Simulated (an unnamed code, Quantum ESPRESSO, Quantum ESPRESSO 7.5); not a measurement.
## Work function of Cu(111), 5 layers

How much energy does it take to lift an electron out of Cu(111), 5 layers, and how far do the settings matter?

Method: plane-wave DFT, PBE, GBRV ultrasoft pseudopotentials (cross-check by the unnamed code with PAW datasets), in Quantum ESPRESSO 7.5.

Experimental background.

For Cu (clean (111) face), “Anisotropic work function of elemental crystals” (2019, arxiv:1902.07811) quotes earlier work: work function (clean (111) face) 4.9 eV.

## 1. The structure

The cell holds 5 atoms: 5 Cu. Cell: a = 2.553 Å, b = 2.553 Å, c = 24.337 Å, α = 90.0°, β = 90.0°, γ = 60.0°. It derives from Cu. Vacuum lies along c.

## 2. Relaxing the ions

BFGS moves the free atoms until their forces fall under forc_conv_thr; those flagged 0 0 0 are held.

The input, relax.in:

```
&control
  prefix = 'relax'
  outdir = './out'
  pseudo_dir = './pseudo'
  nstep = 40
  forc_conv_thr = 0.001
  calculation = 'relax'
/
&system
  ibrav = 0
  nat = 5
  ntyp = 1
  ecutwfc = 40
  ecutrho = 200
  occupations = 'smearing'
  smearing = 'mv'
  degauss = 0.02
/
&electrons
  conv_thr = 1e-07
  mixing_beta = 0.4
  electron_maxstep = 120
  mixing_mode = 'local-TF'
/
&ions
/
ATOMIC_SPECIES
  Cu  63.5460  cu_pbe_v1.2.uspp.F.UPF
CELL_PARAMETERS angstrom
  2.55265548008344 0.00000000000000 0.00000000000000
  1.27632774004172 2.21066449286182 0.00000000000000
  0.00000000000000 0.00000000000000 24.33693788709819
ATOMIC_POSITIONS crystal
  Cu  0.666666666700 0.666666666700 0.328718429455
  Cu  0.000000000000 0.000000000000 0.414359214728
  Cu  0.333333333300 0.333333333300 0.500000000000 0 0 0
  Cu  0.666666666700 0.666666666700 0.585640785272
  Cu  0.000000000000 0.000000000000 0.671281570545
K_POINTS automatic
  12 12 1 0 0 0
```

Run with:

```bash
$ OMP_NUM_THREADS=1 mpirun -n 4 pw.x -nk 4 -in relax.in > relax.out
```

The log of the run:

```text
Program PWSCF v.7.5 starts
[citation notice left out]

     Parallel version (MPI & OpenMP), running on       4 processor cores
     Number of MPI processes:                 4
     Threads/MPI process:                     1

     MPI processes distributed on     1 nodes
[...]
Current dimensions of program PWSCF are:
     Max number of different atomic species (ntypx) = 10
     Max number of k-points (npk) =  40000
     Max angular momentum in pseudopotentials (lmaxx) =  4
     Message from routine setup:
     using ibrav=0 with symmetry is DISCOURAGED, use correct ibrav instead

     K-points division:     npool     =       4
     Subspace diagonalization in iterative solution of the eigenvalue problem:
     a serial algorithm will be used

     G-vector sticks info
     --------------------
     sticks:   dense  smooth     PW     G-vecs:    dense   smooth      PW
     Sum         313     253     85                44175    31685    6179

     Using Slab Decomposition

     bravais-lattice index     =            0
     lattice parameter (alat)  =       4.8238  a.u.
     unit-cell volume          =     926.7820 (a.u.)^3
     number of atoms/cell      =            5
     number of atomic types    =            1
     number of electrons       =        95.00
     number of Kohn-Sham states=           58
     kinetic-energy cutoff     =      40.0000  Ry
     charge density cutoff     =     200.0000  Ry
     scf convergence threshold =      1.0E-07
     mixing beta               =       0.4000
     number of iterations used =            8  local-TF  mixing
     energy convergence thresh.=      1.0E-04
     force convergence thresh. =      1.0E-03
     Exchange-correlation= SLA  PW   PBE  PBE
                           (   1   4   3   4   0   0   0)
     nstep                     =           40

     celldm(1)=   4.823820  celldm(2)=   0.000000  celldm(3)=   0.000000
     celldm(4)=   0.000000  celldm(5)=   0.000000  celldm(6)=   0.000000

     crystal axes: (cart. coord. in units of alat)
               a(1) = (   1.000000   0.000000   0.000000 )
               a(2) = (   0.500000   0.866025   0.000000 )
               a(3) = (   0.000000   0.000000   9.533969 )

     reciprocal axes: (cart. coord. in units 2 pi/alat)
               b(1) = (  1.000000 -0.577350  0.000000 )
               b(2) = (  0.000000  1.154701  0.000000 )
               b(3) = (  0.000000  0.000000  0.104888 )

     PseudoPot. # 1 for Cu read from file:
     ./pseudo/cu_pbe_v1.2.uspp.F.UPF
     Pseudo is Ultrasoft + core correction, Zval = 19.0
     Generated by new atomic code, or converted to UPF format
     Using radial grid of  867 points,  6 beta functions with:
                l(1) =   0
                l(2) =   0
                l(3) =   1
                l(4) =   1
                l(5) =   2
                l(6) =   2
     Q(r) pseudized with  8 coefficients,  rinner =    1.150   1.150   1.150
                                                       1.150   1.150

     atomic species   valence    mass     pseudopotential
     Cu               19.00    63.54600     Cu( 1.00)

     12 Sym. Ops., with inversion, found ( 6 have fractional translation)

   Cartesian axes

     site n.     atom                  positions (alat units)
         1        Cu     tau(   1) = (   1.0000000   0.5773503   3.1339913  )
         2        Cu     tau(   2) = (   0.0000000   0.0000000   3.9504879  )
         3        Cu     tau(   3) = (   0.5000000   0.2886751   4.7669844  )
         4        Cu     tau(   4) = (   1.0000000   0.5773503   5.5834810  )
         5        Cu     tau(   5) = (   0.0000000   0.0000000   6.3999776  )

     number of k points=    19  Marzari-Vanderbilt smearing, width (Ry)=  0.0200
                       cart. coord. in units 2pi/alat
        k(    1) = (   0.0000000   0.0000000   0.0000000), wk =   0.0138889
        k(    2) = (   0.0000000   0.0962250   0.0000000), wk =   0.0833333
        k(    3) = (   0.0000000   0.1924501   0.0000000), wk =   0.0833333
        k(    4) = (   0.0000000   0.2886751   0.0000000), wk =   0.0833333
        k(    5) = (   0.0000000   0.3849002   0.0000000), wk =   0.0833333
        k(    6) = (   0.0000000   0.4811252   0.0000000), wk =   0.0833333
        k(    7) = (   0.0000000  -0.5773503   0.0000000), wk =   0.0416667
        k(    8) = (   0.0833333   0.1443376   0.0000000), wk =   0.0833333
        k(    9) = (   0.0833333   0.2405626   0.0000000), wk =   0.1666667
        k(   10) = (   0.0833333   0.3367877   0.0000000), wk =   0.1666667
[...]
k(   19) = (   0.3333333  -0.5773503   0.0000000), wk =   0.0277778

     Dense  grid:    44175 G-vectors     FFT dimensions: (  24,  24, 216)

     Smooth grid:    31685 G-vectors     FFT dimensions: (  24,  24, 192)

     Estimated max dynamical RAM per process >      88.30 MB

     Estimated total dynamical RAM >     320.84 MB

     Initial potential from superposition of free atoms

     starting charge      90.0000, renormalised to      95.0000

     negative rho (up, down):  1.698E-04 0.000E+00
     Starting wfcs are   65 randomized atomic wfcs

     total cpu time spent up to now is        2.1 secs

     per-process dynamical memory:    57.2 Mb

     Self-consistent Calculation

     iteration #  1     ecut=    40.00 Ry     beta= 0.40
     Davidson diagonalization with overlap
     ethr =  1.00E-02,  avg # of iterations =  6.8

     negative rho (up, down):  3.522E-02 0.000E+00

     total cpu time spent up to now is        9.7 secs

     total energy              =   -2012.81317952 Ry
     estimated scf accuracy    <      58.62224834 Ry

     iteration #  2     ecut=    40.00 Ry     beta= 0.40
[...]
negative rho (up, down):  1.284E-02 0.000E+00

[...]
total energy              =   -2018.81783968 Ry
     estimated scf accuracy    <       0.24490355 Ry

     iteration #  3     ecut=    40.00 Ry     beta= 0.40
[...]
negative rho (up, down):  9.830E-04 0.000E+00

[...]
total energy              =   -2018.83826534 Ry
     estimated scf accuracy    <       0.13650624 Ry

     iteration #  4     ecut=    40.00 Ry     beta= 0.40
[...]
negative rho (up, down):  1.334E-04 0.000E+00

[...]
total energy              =   -2018.84632195 Ry
     estimated scf accuracy    <       0.04422572 Ry

     iteration #  5     ecut=    40.00 Ry     beta= 0.40
[...]
negative rho (up, down):  2.491E-04 0.000E+00

[...]
total energy              =   -2018.83974394 Ry
     estimated scf accuracy    <       0.01368026 Ry

     iteration # 12     ecut=    40.00 Ry     beta= 0.40
[...]
negative rho (up, down):  1.809E-03 0.000E+00

[...]
total energy              =   -2018.84053402 Ry
     estimated scf accuracy    <       0.00091343 Ry

     iteration # 13     ecut=    40.00 Ry     beta= 0.40
[...]
negative rho (up, down):  5.073E-04 0.000E+00

[...]
total energy              =   -2018.84075458 Ry
     estimated scf accuracy    <       0.00034064 Ry

     iteration # 14     ecut=    40.00 Ry     beta= 0.40
[...]
negative rho (up, down):  6.607E-05 0.000E+00

[...]
total energy              =   -2018.84085603 Ry
     estimated scf accuracy    <       0.00005659 Ry

     iteration # 15     ecut=    40.00 Ry     beta= 0.40
[...]
negative rho (up, down):  6.773E-05 0.000E+00

[...]
total energy              =   -2018.84084666 Ry
     estimated scf accuracy    <       0.00003765 Ry

     iteration # 16     ecut=    40.00 Ry     beta= 0.40
[...]
negative rho (up, down):  7.270E-05 0.000E+00

[...]
total energy              =   -2018.84085200 Ry
     estimated scf accuracy    <       0.00000040 Ry

     iteration # 17     ecut=    40.00 Ry     beta= 0.40
[...]
negative rho (up, down):  8.850E-05 0.000E+00

[...]
total energy              =   -2018.84085231 Ry
     estimated scf accuracy    <       0.00000029 Ry

     iteration # 18     ecut=    40.00 Ry     beta= 0.40
[...]
negative rho (up, down):  8.155E-05 0.000E+00

[...]
End of self-consistent calculation

          k = 0.0000 0.0000 0.0000 (  3921 PWs)   bands (ev):

  -108.3138-108.3132-108.2730-108.0299-108.0299 -65.7342 -65.7010 -65.6634
   -65.6634 -65.6629 -65.6629 -65.6560 -65.6033 -65.6033 -65.3983 -65.3983
   -65.3983 -65.3983 -65.3825 -65.3825  -4.8903  -4.0187  -2.6741  -1.4140
    -0.9014   1.1198   1.1395   1.2431   1.2431   1.3083   1.3324   1.3324
     1.3359   1.3359   1.5770   1.5770   1.6003   1.6003   1.6680   2.0878
     2.0878   2.1415   2.1415   2.3563   2.3563   2.5849   2.5849   2.6752
     2.6752   3.2268   3.9034   8.3531   8.7732   9.1776  10.5083  10.7390
    12.9270  13.2190

          k = 0.0000 0.0962 0.0000 (  3935 PWs)   bands (ev):

  -108.3132-108.3126-108.2724-108.0293-108.0293 -65.7325 -65.7006 -65.6698
   -65.6690 -65.6649 -65.6643 -65.6550 -65.6086 -65.6047 -65.4038 -65.4038
   -65.3997 -65.3997 -65.3820 -65.3819  -4.6667  -3.8018  -2.4696  -1.2290
    -0.7503   1.0166   1.0562   1.1838   1.2687   1.2985   1.3163   1.3270
     1.3914   1.4105   1.5023   1.5597   1.5900   1.6363   1.6745   2.0200
     2.0335   2.1604   2.1715   2.2959   2.3562   2.3649   2.5840   2.6598
     2.6786   3.6851   4.4812   8.5337   8.9841   9.3574  10.6995  10.9388
    13.1373  13.4058

          k = 0.0000 0.1925 0.0000 (  3921 PWs)   bands (ev):

  -108.3113-108.3109-108.2708-108.0276-108.0276 -65.7280 -65.6997 -65.6857
   -65.6842 -65.6689 -65.6682 -65.6554 -65.6228 -65.6084 -65.4190 -65.4190
   -65.4035 -65.4035 -65.3804 -65.3804  -4.0128  -3.1740  -1.8956  -0.7344
    -0.3541   0.7550   0.8906   0.9931   1.0361   1.2169   1.3151   1.4127
     1.4677   1.4704   1.5595   1.5887   1.6258   1.7421   1.8419   1.8775
     1.9712   2.0312   2.1043   2.1816   2.3536   2.4136   2.5805   2.6874
     3.1116   4.4923   5.6377   9.0654   9.6167   9.9162  11.2882  11.5389
    13.7654  13.9685

          k = 0.0000 0.2887 0.0000 (  3952 PWs)   bands (ev):

  -108.3088-108.3085-108.2685-108.0252-108.0252 -65.7240 -65.7058 -65.7036
   -65.6985 -65.6744 -65.6735 -65.6576 -65.6411 -65.6135 -65.4397 -65.4397
   -65.4088 -65.4088 -65.3783 -65.3783  -2.9948  -2.2316  -1.1304  -0.2150
     0.0663   0.4427   0.7135   0.8307   0.8957   1.1170   1.3172   1.3618
     1.4946   1.5010   1.6203   1.6523   1.7416   1.8412   1.9408   1.9684
     2.1433   2.1595   2.2391   2.3109   2.3750   2.5762   2.6465   2.6995
     3.7067   5.4718   7.0797   9.9329  10.6667  10.8934  12.2855  12.5280
    14.6035  14.8307

          k = 0.0000 0.3849 0.0000 (  3958 PWs)   bands (ev):

  -108.3063-108.3061-108.2663-108.0229-108.0229 -65.7341 -65.7262 -65.7083
   -65.6984 -65.6799 -65.6788 -65.6630 -65.6554 -65.6186 -65.4602 -65.4602
   -65.4141 -65.4141 -65.3762 -65.3762  -1.8024  -1.2533  -0.6033  -0.0891
     0.1256   0.2345   0.5040   0.7621   1.0564   1.1022   1.3151   1.4024
     1.4254   1.6927   1.7061   1.9252   2.0140   2.0534   2.2572   2.3300
     2.3685   2.4215   2.4508   2.5323   2.5730   2.6318   2.7254   3.0376
     4.5597   6.6321   8.7194  10.8582  11.4720  12.1103  12.2572  12.6715
    13.6246  13.8815

          k = 0.0000 0.4811 0.0000 (  3962 PWs)   bands (ev):

  -108.3045-108.3044-108.2647-108.0211-108.0211 -65.7480 -65.7414 -65.7099
   -65.6939 -65.6840 -65.6827 -65.6717 -65.6605 -65.6223 -65.4752 -65.4752
   -65.4179 -65.4179 -65.3747 -65.3747  -0.9172  -0.6643  -0.4656  -0.1144
    -0.0183   0.1215   0.3123   0.6856   1.0726   1.2222   1.3531   1.4477
     1.4819   1.6627   2.0394   2.0983   2.3141   2.4383   2.5618   2.5754
     2.6063   2.6349   2.7263   2.8479   2.8573   2.9278   3.4441   4.1071
     5.6338   7.2426   8.9134   9.5914  10.3136  11.1736  12.4706  13.1581
    14.0359  14.1045

[...]
the Fermi energy is     4.2225 ev

!    total energy              =   -2018.84085227 Ry
     estimated scf accuracy    <       0.00000008 Ry
     smearing contrib. (-TS)   =      -0.00011538 Ry
     internal energy E=F+TS    =   -2018.84073689 Ry

     The total energy is F=E-TS. E is the sum of the following terms:
     one-electron contribution =  -15785.24363077 Ry
     hartree contribution      =    7909.07881321 Ry
     xc contribution           =    -193.97206071 Ry
     ewald contribution        =    6051.29614137 Ry

     convergence has been achieved in  18 iterations

     negative rho (up, down):  8.155E-05 0.000E+00

     Forces acting on atoms (cartesian axes, Ry/au):

     atom    1 type  1   force =     0.00000000    0.00000000    0.00022732
     atom    2 type  1   force =     0.00000000    0.00000000   -0.00047211
     atom    3 type  1   force =    -0.00000000    0.00000000    0.00000000
     atom    4 type  1   force =     0.00000000    0.00000000    0.00047211
     atom    5 type  1   force =     0.00000000    0.00000000   -0.00022732

     Total force =     0.000741     Total SCF correction =     0.001892
     SCF correction compared to forces is large: reduce conv_thr to get better values

     BFGS Geometry Optimization
     Energy error            =      5.5E-07 Ry
     Gradient error          =      4.7E-04 Ry/Bohr

     bfgs converged in   1 scf cycles and   0 bfgs steps
     (criteria: energy <  1.0E-04 Ry, force <  1.0E-03 Ry/Bohr)

     End of BFGS Geometry Optimization

     Final energy             =   -2018.8408522715 Ry
Begin final coordinates

ATOMIC_POSITIONS (crystal)
Cu               0.6666666667        0.6666666667        0.3287184295
Cu               0.0000000000        0.0000000000        0.4143592147
Cu               0.3333333333        0.3333333333        0.5000000000    0   0   0
Cu               0.6666666667        0.6666666667        0.5856407853
Cu               0.0000000000        0.0000000000        0.6712815705
End final coordinates

[...]
=------------------------------------------------------------------------------=
   JOB DONE.
=------------------------------------------------------------------------------=
```

Wall time 93 s (4 MPI ranks of Arm Neoverse N1, shared host); peak memory 0.47 GiB.

The forces lay under the threshold from the start, so no ionic step was taken.

 On the free atoms the largest force ends at 0.012 eV/Å.

Read from the output:

```
free energy  : -27467.7291 eV
Fermi energy : 4.223 eV
```

The program's own clock; routines nest. Time by routine:

| routine | wall time (s) | calls |
| --- | --- | --- |
| PWSCF | 92.45 | 1 |
| electrons | 89.85 | 1 |
| c_bands | 68.2 | 18 |
| cegterg | 63.3 | 90 |
| h_psi | 46.23 | 401 |
| fftw | 43.62 | 30614 |
| vloc_psi | 40.33 | 401 |
| sum_band | 10.9 | 18 |
| mix_rho | 8.4 | 18 |
| ffts | 5.46 | 2090 |
| calbec | 4.31 | 511 |
| h_psi:calbec | 2.9 | 401 |
| add_vuspsi | 2.88 | 401 |
| s_psi | 2.86 | 401 |

(Part 1 of 6 ends here.)

[Logs are printed without paths, hosts, clocks, repeated set-up lines and the standing remarks that a program may print on its own settings, such as how far it seeks lower states.]

[Hosts, paths, dates, database ids (printed as entryN), source tags and the programs' standing remarks are cut or masked in the printed files.]

[Maps of the electrostatic potential energy from the unnamed code leave out the sawtooth potential of an applied field or a dipole correction, so their vacuum need not be flat; planar profiles and work functions include it.]
